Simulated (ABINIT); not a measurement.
# Zincblende MgS: extrapolating the electronic dielectric constant to a dense k-point mesh

The electronic dielectric constant ε∞ sets the refractive index below the gap and the screening of polar lattice vibrations. In a linear-response calculation it must be converged in the mesh of k-points, and a mesh of 12 divisions holds more than three times as many points as one of 8. For zincblende MgS, a polymorph other than the one most often measured, the question is whether meshes of 4, 6 and 8 divisions already fix the value at 12 and the converged limit, and whether an exponential or a power law should carry the extrapolation.

The starting structure was taken from the Materials Project. The values of ε∞ are computed ones, and those on coarse meshes are steps of a convergence series, not results for the material.

| quantity | symbol | value | unit | origin |
| --- | --- | --- | --- | --- |
| ε∞ on the mesh of 4×4×4 points | ε(4) | 4.705 | – | computed [1] |
| ε∞ on the mesh of 6×6×6 points | ε(6) | 4.269 | – | computed [1] |
| ε∞ on the mesh of 8×8×8 points | ε(8) | 4.213 | – | computed [1] |
| shortest lattice vector of the primitive cell | a | 3.957 | Å | from the cell |

[1] Computed: ABINIT 10.8.3, DFT LDA, scalar-relativistic, plane waves, PseudoDojo norm-conserving pseudopotentials.

## A student's solution (contains a mistake)

> I assume ε(N) = ε∞ + A exp(−κNa). The differences are
>
> δ₁ = 4.269 − 4.705 = −0.436
>
> δ₂ = 4.213 − 4.269 = −0.056
>
> Their ratio is ρ = 0.056/0.436 = 0.128, and summing the remaining geometric series gives
>
> ε∞ = 4.213 − 0.056 × 0.128/(1 − 0.128) = 4.205
>
> The decay constant follows from the ratio:
>
> κ = −ln ρ/a = −ln(0.128)/(3.957 Å) = 0.520 Å⁻¹
>
> At N = 12 the error left is that at N = 8 times exp(−4κa):
>
> ε(12) = 4.205 + 0.008 × exp(−4 × 0.520 × 3.957) = 4.205

## Tutor's comment: decay per division and decay per step

The mistake is in κ. The ratio ρ belongs to a step of two divisions, but the solution treats it as the decay over one.

The final value does not betray this, because the exponential has almost died out at N = 12 with either κ. The fitted data do. The error at N = 4 is 4.705 − 4.205 = 0.500. With the student's κ, two more divisions multiply it by ρ², about 0.016, which leaves 0.008 and puts ε(6) at 4.213. That is the value on the mesh of 8; the mesh of 6 gives 4.269. A fitted law should always be made to return the points it was fitted to.

## Why a gap makes the mesh error exponential

Take ε∞ as the zone average of a periodic function f(k), expanded over the lattice vectors R:

f(k) = Σ_R f_R exp(i k·R)

The exact average is f₀. A uniform N×N×N mesh containing the zone centre cannot tell the vectors of the N-fold supercell from R = 0, so

ε(N) − ε∞ = Σ f_R, over supercell vectors R ≠ 0

A shifted mesh only attaches phases to these terms. The self-consistent response makes ε∞ a smooth function of several such averages, which leaves the form unchanged while the errors are small.

With a gap, f is analytic in a strip of complex k whose half-width κ is set by the nearest branch point, and f_R falls as exp(−κR). Two approximations follow: only the shortest supercell vectors, of length Na, are kept, and any power of N in front of the exponential is treated as constant. Then

ε(N) − ε∞ = A exp(−κNa) = A qᴺ

For three meshes spaced by h divisions,

ρ = δ₂/δ₁ = q^h

ε∞ = ε(8) + δ₂ρ/(1 − ρ)

κ = −ln ρ/(ha)

The values fall from above because the mesh gives too much weight to points of small direct gap, such as the zone centre, where f is large.

## The working with h = 2

The student's differences, ratio and limit stand. The decay constant becomes

κ = −ln(0.128)/(2 × 3.957 Å) = 0.260 Å⁻¹

Each added division thus reduces the error to roughly 0.36 of its value. From N = 8 to N = 12 there are two steps of two divisions:

ε(12) = 4.205 + (4.213 − 4.205) × 0.128² = 4.205

The error falls to a thousandth of the limit at

N = 8 + 2 × ln(0.001 × 4.205/0.008)/ln(0.128) = 8 + 2 × (−0.6432)/(−2.056) = 8.6

so nine divisions suffice by this law, or ten if the series stays even. Here the student's κ would have mattered: it halves the number of divisions to be added.

## The rival: a cubic power law

A power law A/Nᵖ suits an integrand with a kink or singularity, as in a metal. With p = 3, the two finest fitted meshes give

A₃ = 0.056/(1/6³ − 1/8³) = 20.9

ε_pow(12) = 4.213 − 20.9 × (1/8³ − 1/12³) = 4.184

The mesh of 4 already speaks against this law. It would make δ₁ about four times δ₂, whereas the data make it about eight times. A free exponent would have to lie between 4 and 5, a value for which the derivation offers no reason.

## A ratio that is not quite constant

One coarser mesh took no part in the fit.

Further members of the series, neither fitted nor withheld (the law needs three equally spaced meshes) (computed: ABINIT 10.8.3, DFT LDA, scalar-relativistic, plane waves, PseudoDojo norm-conserving pseudopotentials):

| N | ε∞ |
| --- | --- |
| 2 | 9.886 |

The step from N = 2 to N = 4 is 4.705 − 9.886, or about −5.2, so the ratio of δ₁ to it is about 0.08, below the 0.128 of the next pair. A rising ratio is what an inverse power of N before the exponential, or further shells of supercell vectors with positive terms, would produce. If the rise continues, the true limit lies slightly below the fitted one.

## The withheld mesh

| quantity | estimate | reference | unit | estimate less reference |
| --- | --- | --- | --- | --- |
| ε∞ at N = 12, exponential law | 4.205 | 4.203 (a) | – | +0.0020 |
| ε∞ at N = 12, 1/N³ law | 4.184 | 4.203 (a) | – | −0.019 |

(a) Full calculation of the withheld mesh, by ABINIT 10.8.3, DFT LDA, scalar-relativistic, plane waves, PseudoDojo norm-conserving pseudopotentials.

The reference is the full calculation at N = 12 at the same level, so the comparison tests the extrapolation and not LDA. From N = 8 the computed value falls by 4.213 − 4.203 = 0.010. The exponential law foresees 0.008 of this. Rounding of the printed values can explain about 0.001 of the miss; the rest has the sign expected from the rising ratio, a cause that is argued here and not proved.

The cubic law foresees a fall of 4.213 − 4.184 = 0.029, nearly three times the actual one. Using ε(8) unchanged would have been better than extrapolating with it, and its own limit lies lower still.

The three meshes therefore fix an exponential law with κ = 0.260 Å⁻¹ and a limit of 4.205, good to a few thousandths. The law leaves far less than 0.001 to fall beyond N = 12, so the comparison serves for the limit as well. In a crystal with a narrower gap the branch point moves towards the real axis, κ shrinks, and meshes this coarse may not reach the exponential regime at all.

## The next calculation

For the mesh, the next run is N = 10. With 8 and 12 it gives three equally spaced values deeper in the asymptotic regime, and should lower the fitted limit by about two thousandths.

For the material, the larger correction lies in the functional. LDA makes the gap too small and so usually makes ε∞ too large, typically by several per cent. A linear response with a hybrid functional, which widens the gap, should lower ε∞; its convergence in the mesh would have to be tested afresh.

Wall times in the study that this comes from, which may hold more runs than are used here (ABINIT, LDA, MgS, 2 atoms), on shared hosts:

| run | k-mesh | cutoff | hardware | wall time |
| --- | --- | --- | --- | --- |
| relax cell and atoms | 6×6×6 | 47 Ha | 4 MPI ranks of Arm Neoverse V1 | 40 s |
| single point | 2×2×2 | 38 Ha | 3 MPI ranks of Arm Neoverse V1 | 3.4 s |
| zone-centre linear response (altered settings) | 2×2×2 | 38 Ha | 4 MPI ranks of Arm Neoverse V1 | 15 s |
| single point | 4×4×4 | 38 Ha | 4 MPI ranks of Arm Neoverse V1 | 4.9 s |
| zone-centre linear response (altered settings) | 4×4×4 | 38 Ha | 4 MPI ranks of Arm Neoverse V1 | 52 s |
| single point | 6×6×6 | 38 Ha | 4 MPI ranks of Arm Neoverse V1 | 7.1 s |
| zone-centre linear response (altered settings) | 6×6×6 | 38 Ha | 4 MPI ranks of Arm Neoverse V1 | 2.5 min |
| zone-centre linear response | 8×8×8 | 38 Ha | 4 MPI ranks of Arm Neoverse V1 | 5.7 min |
| single point | 12×12×12 | 38 Ha | 4 MPI ranks of Arm Neoverse V1 | 24 s |
| zone-centre linear response | 12×12×12 | 38 Ha | 4 MPI ranks of Arm Neoverse V1 | 19 min |

Each time is that of one step. Some steps read the files of earlier runs, which need not all be listed here.
